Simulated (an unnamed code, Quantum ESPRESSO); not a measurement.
# CaC2: band edges in two programs

How far can the band-edge numbers of CaC2 be trusted? Compute them twice, with different programs.

Calculated with Quantum ESPRESSO 7.5 and the unnamed code; DFT LDA, scalar-relativistic, plane waves, PseudoDojo norm-conserving pseudopotentials.

## 1. Set-up

Symmetry: R-3m, No. 166, trigonal system. The conventional cell has a = 3.769 Å, b = 3.769 Å, c = 11.566 Å, α = 90.00°, β = 90.00°, γ = 120.00°. Ca has 6 C at 2.54 Å nearest. C has 1 C at 1.25 Å and 3 Ca at 2.54 Å nearest. Farther neighbours are not listed.

## 2. Ground state, Quantum ESPRESSO

The self-consistent density of the unstrained cell, on which its band runs build.

The input, scf.in:

```
&control
   calculation = 'scf'
   prefix = 'x'
   outdir = './tmp'
   pseudo_dir = './pseudo'
   tprnfor = .true.
   tstress = .true.
/
&system
   ibrav = 0
   nat = 3
   ntyp = 2
   ecutwfc = 82.0
   occupations = 'fixed'
   nbnd = 11
/
&electrons
   conv_thr = 1.0d-12
   mixing_beta = 0.7
   electron_maxstep = 100
/
ATOMIC_SPECIES
 Ca     40.0780  Ca.upf
 C      12.0110  C.upf
CELL_PARAMETERS angstrom
     1.884351770    1.087931001    3.855343694
    -1.884351770    1.087931001    3.855343694
     0.000000000   -2.175862003    3.855343694
ATOMIC_POSITIONS crystal
 Ca     0.000000000   0.000000000   0.000000000
 C      0.553925699   0.553925699   0.553925699
 C      0.446074301   0.446074301   0.446074301
K_POINTS automatic
 6 6 6 0 0 0
```

Started as:

```console
$ OMP_NUM_THREADS=1 mpirun -n 4 pw.x -nk 4 -in scf.in > scf.out
```

The program printed:

```text
Program PWSCF v.7.5

     This program is part of the open-source Quantum ESPRESSO suite
     for quantum simulation of materials; please cite
         "P. Giannozzi et al., J. Phys.:Condens. Matter 21 395502 (2009);
         "P. Giannozzi et al., J. Phys.:Condens. Matter 29 465901 (2017);
         "P. Giannozzi et al., J. Chem. Phys. 152 154105 (2020);
     in publications or presentations arising from this work. More details at

     Message from routine setup:
     using ibrav=0 with symmetry is DISCOURAGED, use correct ibrav instead

     G-vector sticks info
     --------------------
     sticks:   dense  smooth     PW     G-vecs:    dense   smooth      PW
     Sum        1407    1407    429                32129    32129    5297

     Using Slab Decomposition

     bravais-lattice index     =            0
     lattice parameter (alat)  =       8.3658  a.u.
     unit-cell volume          =     320.0179 (a.u.)^3
     number of atoms/cell      =            3
     number of atomic types    =            2
     number of electrons       =        18.00
     number of Kohn-Sham states=           11
     kinetic-energy cutoff     =      82.0000  Ry
     charge density cutoff     =     328.0000  Ry
     scf convergence threshold =      1.0E-12
     mixing beta               =       0.7000
     number of iterations used =            8  plain     mixing
     Exchange-correlation= SLA  PW   NOGX NOGC
                           (   1   4   0   0   0   0   0)

     celldm(1)=   8.365758  celldm(2)=   0.000000  celldm(3)=   0.000000
     celldm(4)=   0.000000  celldm(5)=   0.000000  celldm(6)=   0.000000

     crystal axes: (cart. coord. in units of alat)
               a(1) = (   0.425653   0.245751   0.870877 )
               a(2) = (  -0.425653   0.245751   0.870877 )
               a(3) = (   0.000000  -0.491502   0.870877 )

     reciprocal axes: (cart. coord. in units 2 pi/alat)
               b(1) = (  1.174666  0.678194  0.382756 )
               b(2) = ( -1.174666  0.678194  0.382756 )
               b(3) = (  0.000000 -1.356388  0.382756 )

     PseudoPot. # 1 for Ca read from file:
     ./pseudo/Ca.upf
     Pseudo is Norm-conserving + core correction, Zval = 10.0
     Using radial grid of 1724 points,  6 beta functions with:
                l(1) =   0
                l(2) =   0
                l(3) =   1
                l(4) =   1
                l(5) =   2
                l(6) =   2

     PseudoPot. # 2 for C  read from file:
     ./pseudo/C.upf
     Pseudo is Norm-conserving + core correction, Zval =  4.0
     Using radial grid of 1234 points,  4 beta functions with:
                l(1) =   0
                l(2) =   0
                l(3) =   1
                l(4) =   1

     atomic species   valence    mass     pseudopotential
     Ca               10.00    40.07800     Ca( 1.00)
     C                 4.00    12.01100     C ( 1.00)

     12 Sym. Ops., with inversion, found

   Cartesian axes

     site n.     atom                  positions (alat units)
         1        Ca     tau(   1) = (   0.0000000   0.0000000   0.0000000  )
         2        C      tau(   2) = (  -0.0000000  -0.0000000   1.4472029  )
         3        C      tau(   3) = (   0.0000000  -0.0000000   1.1654271  )

     number of k points=    32
                       cart. coord. in units 2pi/alat
        k(    1) = (   0.0000000   0.0000000   0.0000000), wk =   0.0092593
        k(    2) = (   0.0000000  -0.2260646   0.0637927), wk =   0.0555556
        k(    3) = (   0.0000000  -0.4521292   0.1275854), wk =   0.0555556
        k(    4) = (   0.0000000   0.6781938  -0.1913780), wk =   0.0277778
        k(    5) = (  -0.1957777  -0.1130323   0.1275854), wk =   0.0555556
        k(    6) = (  -0.1957777  -0.3390969   0.1913780), wk =   0.1111111
        k(    7) = (  -0.1957777   0.7912261  -0.1275854), wk =   0.1111111
        k(    8) = (  -0.1957777   0.5651615  -0.0637927), wk =   0.1111111
        k(    9) = (  -0.1957777   0.3390969   0.0000000), wk =   0.0555556
        k(   10) = (  -0.3915554  -0.2260646   0.2551707), wk =   0.0555556
        k(   11) = (  -0.3915554   0.9042584  -0.0637927), wk =   0.1111111
        k(   12) = (  -0.3915554   0.6781938   0.0000000), wk =   0.0555556
        k(   13) = (   0.5873331   0.3390969  -0.3827561), wk =   0.0277778
        k(   14) = (  -0.0000000   0.0000000   0.1913780), wk =   0.0185185
        k(   15) = (  -0.0000000  -0.2260646   0.2551707), wk =   0.0555556
        k(   16) = (  -0.0000000   0.9042584  -0.0637927), wk =   0.0555556
[...]
k(   25) = (   0.7831108  -0.0000000  -0.1913780), wk =   0.0555556
        k(   26) = (   0.5873331   0.3390969  -0.1913780), wk =   0.0555556
        k(   27) = (  -0.0000000   0.0000000   0.3827561), wk =   0.0185185
        k(   28) = (  -0.0000000   1.1303230   0.0637927), wk =   0.0555556
        k(   29) = (  -0.0000000   0.9042584   0.1275854), wk =   0.0555556
        k(   30) = (   0.9788885   0.5651615  -0.2551707), wk =   0.0555556
        k(   31) = (   0.9788885   0.3390969  -0.1913780), wk =   0.0555556
        k(   32) = (   0.0000000   0.0000000  -0.5741341), wk =   0.0092593

     Dense  grid:    32129 G-vectors     FFT dimensions: (  50,  50,  50)

     Initial potential from superposition of free atoms

     starting charge      17.9956, renormalised to      18.0000
     Starting wfcs are   13 randomized atomic wfcs

     per-process dynamical memory:    31.3 Mb

     Self-consistent Calculation

     iteration #  1     ecut=    82.00 Ry     beta= 0.70
     Davidson diagonalization with overlap
     ethr =  1.00E-02,  avg # of iterations =  3.5

     total energy              =    -101.23665057 Ry
     estimated scf accuracy    <       0.54948734 Ry

     iteration #  2     ecut=    82.00 Ry     beta= 0.70
     Davidson diagonalization with overlap
     ethr =  3.05E-03,  avg # of iterations =  4.1

     total energy              =    -101.39476155 Ry
     estimated scf accuracy    <       0.22217919 Ry

     iteration #  3     ecut=    82.00 Ry     beta= 0.70
     Davidson diagonalization with overlap
     ethr =  1.23E-03,  avg # of iterations =  2.4

     total energy              =    -101.44464490 Ry
     estimated scf accuracy    <       0.00174377 Ry

     iteration #  4     ecut=    82.00 Ry     beta= 0.70
     Davidson diagonalization with overlap
     ethr =  9.69E-06,  avg # of iterations =  9.1

     total energy              =    -101.44811423 Ry
     estimated scf accuracy    <       0.00197863 Ry

     iteration #  5     ecut=    82.00 Ry     beta= 0.70
     Davidson diagonalization with overlap
     ethr =  9.69E-06,  avg # of iterations =  2.5

     total energy              =    -101.44835381 Ry
     estimated scf accuracy    <       0.00009027 Ry

     iteration #  6     ecut=    82.00 Ry     beta= 0.70
     Davidson diagonalization with overlap
     ethr =  5.02E-07,  avg # of iterations =  6.8

     total energy              =    -101.44842810 Ry
     estimated scf accuracy    <       0.00004095 Ry

     iteration #  7     ecut=    82.00 Ry     beta= 0.70
     Davidson diagonalization with overlap
     ethr =  2.28E-07,  avg # of iterations =  2.4

     total energy              =    -101.44843517 Ry
     estimated scf accuracy    <       0.00000079 Ry

     iteration #  8     ecut=    82.00 Ry     beta= 0.70
     Davidson diagonalization with overlap
     ethr =  4.36E-09,  avg # of iterations =  5.2

     total energy              =    -101.44843622 Ry
     estimated scf accuracy    <       0.00000022 Ry

     iteration #  9     ecut=    82.00 Ry     beta= 0.70
     Davidson diagonalization with overlap
     ethr =  1.24E-09,  avg # of iterations =  2.3

     total energy              =    -101.44843627 Ry
     estimated scf accuracy    <          7.9E-10 Ry

     iteration # 10     ecut=    82.00 Ry     beta= 0.70
     Davidson diagonalization with overlap
     ethr =  4.36E-12,  avg # of iterations =  7.0

     total energy              =    -101.44843628 Ry
     estimated scf accuracy    <          1.8E-09 Ry

     iteration # 11     ecut=    82.00 Ry     beta= 0.70
     Davidson diagonalization with overlap
     ethr =  4.36E-12,  avg # of iterations =  3.7

     total energy              =    -101.44843628 Ry
     estimated scf accuracy    <          1.5E-11 Ry

     iteration # 12     ecut=    82.00 Ry     beta= 0.70
     Davidson diagonalization with overlap
     ethr =  1.00E-13,  avg # of iterations =  4.7

     End of self-consistent calculation

          k = 0.0000 0.0000 0.0000 (  3963 PWs)   bands (ev):

   -33.6105 -14.9457 -14.7835 -14.7835  -7.8299   1.7836   2.1155   3.9352
     3.9352   7.7232   7.7232

          k = 0.0000-0.2261 0.0638 (  4002 PWs)   bands (ev):

   -33.6053 -14.9418 -14.8476 -14.7946  -7.7066   1.4652   2.2429   3.5829
     3.6855   8.0404   8.1361

          k = 0.0000-0.4521 0.1276 (  4018 PWs)   bands (ev):

   -33.5949 -14.9825 -14.9226 -14.8167  -7.4562   0.9841   2.0186   3.2671
     3.4449   8.7931   9.1580

          k = 0.0000 0.6782-0.1914 (  4034 PWs)   bands (ev):

   -33.5898 -15.0409 -14.9200 -14.8277  -7.3282   0.7655   1.7656   3.0855
     3.5817   9.7817   9.9857

          k =-0.1958-0.1130 0.1276 (  4010 PWs)   bands (ev):

   -33.6050 -14.9488 -14.8442 -14.7975  -7.6932   1.1431   2.6511   3.4529
     3.7402   8.0979   8.1162

          k =-0.1958-0.3391 0.1914 (  4006 PWs)   bands (ev):

   -33.5971 -14.9525 -14.9174 -14.8254  -7.5239   0.9240   2.5250   3.2808
     3.3891   8.3944   8.7394

          k =-0.1958 0.7912-0.1276 (  4008 PWs)   bands (ev):

   -33.5895 -15.0057 -14.9252 -14.8603  -7.3663   0.8857   2.0310   2.9332
     3.5645   8.9103   9.4335

          k =-0.1958 0.5652-0.0638 (  4009 PWs)   bands (ev):

   -33.5898 -15.0028 -14.9224 -14.8598  -7.3784   1.0983   1.7968   2.9982
     3.5796   8.7750   8.9546

          k =-0.1958 0.3391 0.0000 (  4004 PWs)   bands (ev):

   -33.5977 -14.9299 -14.9285 -14.8242  -7.5494   1.5185   1.8242   3.4185
     3.4283   8.2231   8.4312

          k =-0.3916-0.2261 0.2552 (  4021 PWs)   bands (ev):

   -33.5941 -14.9620 -14.9430 -14.8257  -7.5155   0.9515   2.6478   3.2615
     3.4824   7.7170   8.5924

          k =-0.3916 0.9043-0.0638 (  4010 PWs)   bands (ev):

   -33.5890 -14.9834 -14.9394 -14.8710  -7.4416   1.0691   2.4919   3.0060
     3.4257   7.7297   8.9381

          k =-0.3916 0.6782 0.0000 (  4012 PWs)   bands (ev):

   -33.5868 -14.9547 -14.9448 -14.9219  -7.3724   1.1425   2.1892   2.6206
     3.6211   8.2020   9.0409

          k = 0.5873 0.3391-0.3828 (  4016 PWs)   bands (ev):

   -33.5887 -15.0082 -14.9457 -14.8398  -7.4790   1.1418   2.5329   3.3150
     3.3979   7.2346   8.7212

          k =-0.0000 0.0000 0.1914 (  3981 PWs)   bands (ev):

   -33.6096 -14.9700 -14.7837 -14.7837  -7.7445   0.7041   3.2890   3.6826
     3.6826   8.3381   8.3381

          k =-0.0000-0.2261 0.2552 (  4018 PWs)   bands (ev):

   -33.6042 -14.9744 -14.8468 -14.7936  -7.6067   0.4890   3.1671   3.3712
     3.5651   8.7956   8.9751

          k =-0.0000 0.9043-0.0638 (  4016 PWs)   bands (ev):

   -33.5941 -14.9875 -14.9360 -14.8171  -7.4177   0.5652   2.3075   3.1301
     3.6612   9.3587   9.7295

          k =-0.0000 0.6782 0.0000 (  4018 PWs)   bands (ev):

[...]
k =-0.0000 0.4521 0.0638 (  4027 PWs)   bands (ev):

[...]
k =-0.1958-0.1130 0.3190 (  4028 PWs)   bands (ev):

[...]
k =-0.1958 1.0173 0.0000 (  4014 PWs)   bands (ev):

[...]
k =-0.1958 0.7912 0.0638 (  4010 PWs)   bands (ev):

[...]
k =-0.1958 0.5652 0.1276 (  4010 PWs)   bands (ev):

[...]
k = 0.7831 0.4521-0.3190 (  4001 PWs)   bands (ev):

[...]
k = 0.7831 0.2261-0.2552 (  4015 PWs)   bands (ev):

[...]
k = 0.7831-0.0000-0.1914 (  4014 PWs)   bands (ev):

   -33.5868 -14.9588 -14.9370 -14.9258  -7.3724   1.1401   2.2308   2.5617
     3.6452   8.1663   9.0757

          k = 0.5873 0.3391-0.1914 (  4009 PWs)   bands (ev):

   -33.5890 -15.0140 -14.9418 -14.8368  -7.4417   1.1313   2.0373   3.3144
     3.6475   7.5258   8.9786

          k =-0.0000 0.0000 0.3828 (  4047 PWs)   bands (ev):

   -33.6079 -15.0178 -14.7843 -14.7843  -7.5672  -0.1833   3.2911   3.2911
     4.3887   9.7477   9.7478

          k =-0.0000 1.1303 0.0638 (  4027 PWs)   bands (ev):

   -33.6028 -15.0113 -14.8447 -14.7956  -7.4902  -0.0939   2.9470   3.1526
     4.3864   9.6987   9.9884

          k =-0.0000 0.9043 0.1276 (  4023 PWs)   bands (ev):

   -33.5933 -14.9788 -14.9539 -14.8218  -7.4292   0.4935   2.3212   3.1572
     4.0744   8.4558   9.7615

          k = 0.9789 0.5652-0.2552 (  4018 PWs)   bands (ev):

   -33.6025 -15.0178 -14.8415 -14.7985  -7.4765  -0.1612   2.8668   3.1918
     4.5442   9.3636  10.2133

          k = 0.9789 0.3391-0.1914 (  4008 PWs)   bands (ev):

   -33.5955 -14.9872 -14.9162 -14.8295  -7.4471   0.3193   2.5798   3.0576
     4.2327   8.8579   9.2256

          k = 0.0000 0.0000-0.5741 (  4016 PWs)   bands (ev):

   -33.6071 -15.0412 -14.7846 -14.7846  -7.4746  -0.5138   3.1299   3.1299
     4.8418  10.5584  10.6681

     highest occupied, lowest unoccupied level (ev):     4.8418    7.2346

!    total energy              =    -101.44843628 Ry
     estimated scf accuracy    <          4.1E-13 Ry

     The total energy is the sum of the following terms:
     one-electron contribution =     -31.03821411 Ry
     hartree contribution      =      21.47166883 Ry
     xc contribution           =     -22.92516176 Ry
     ewald contribution        =     -68.95672924 Ry

     convergence has been achieved in  12 iterations

     Forces acting on atoms (cartesian axes, Ry/au):

     atom    1 type  1   force =    -0.00000000   -0.00000000   -0.00000000
     atom    2 type  2   force =    -0.00000000    0.00000000   -0.00002121
     atom    3 type  2   force =    -0.00000000    0.00000000    0.00002121

     Total force =     0.000030     Total SCF correction =     0.000000

     Computing stress (Cartesian axis) and pressure

          total   stress  (Ry/bohr**3)                   (kbar)     P=       -0.41
  -0.00000280  -0.00000000  -0.00000000           -0.41       -0.00       -0.00
  -0.00000000  -0.00000280  -0.00000000           -0.00       -0.41       -0.00
   0.00000000  -0.00000000  -0.00000280            0.00       -0.00       -0.41

     Writing all to output data dir ./tmp/x.save/ :
     XML data file, charge density, pseudopotentials, collected wavefunctions

   JOB DONE.
```

Elapsed: 15 s, on 4 MPI ranks of Arm Neoverse V1, shared host; peak memory 0.08 GiB; 59 s of CPU time.

Numbers from this step:

- free energy: -1380.2763 eV
- energy per atom: -460.0921 eV
- volume per atom: 15.81 Å³
- pressure: -0.04100 GPa
- gap on the ground-state mesh: 2.393 eV

At this level the gap is 2.39 eV on the k-mesh of the self-consistent run, which can miss the band edges.

[end of part 1 of 4]

[Launcher and loader lines and one remark on files are left out of these logs.]

[Logs are printed without paths, hosts, clocks, repeated set-up lines and the standing remarks that a program may print on its own settings, such as how far it seeks lower states.]

[Hosts, paths, dates, database ids (printed as entryN), source tags and the programs' standing remarks are cut or masked in the printed files.]
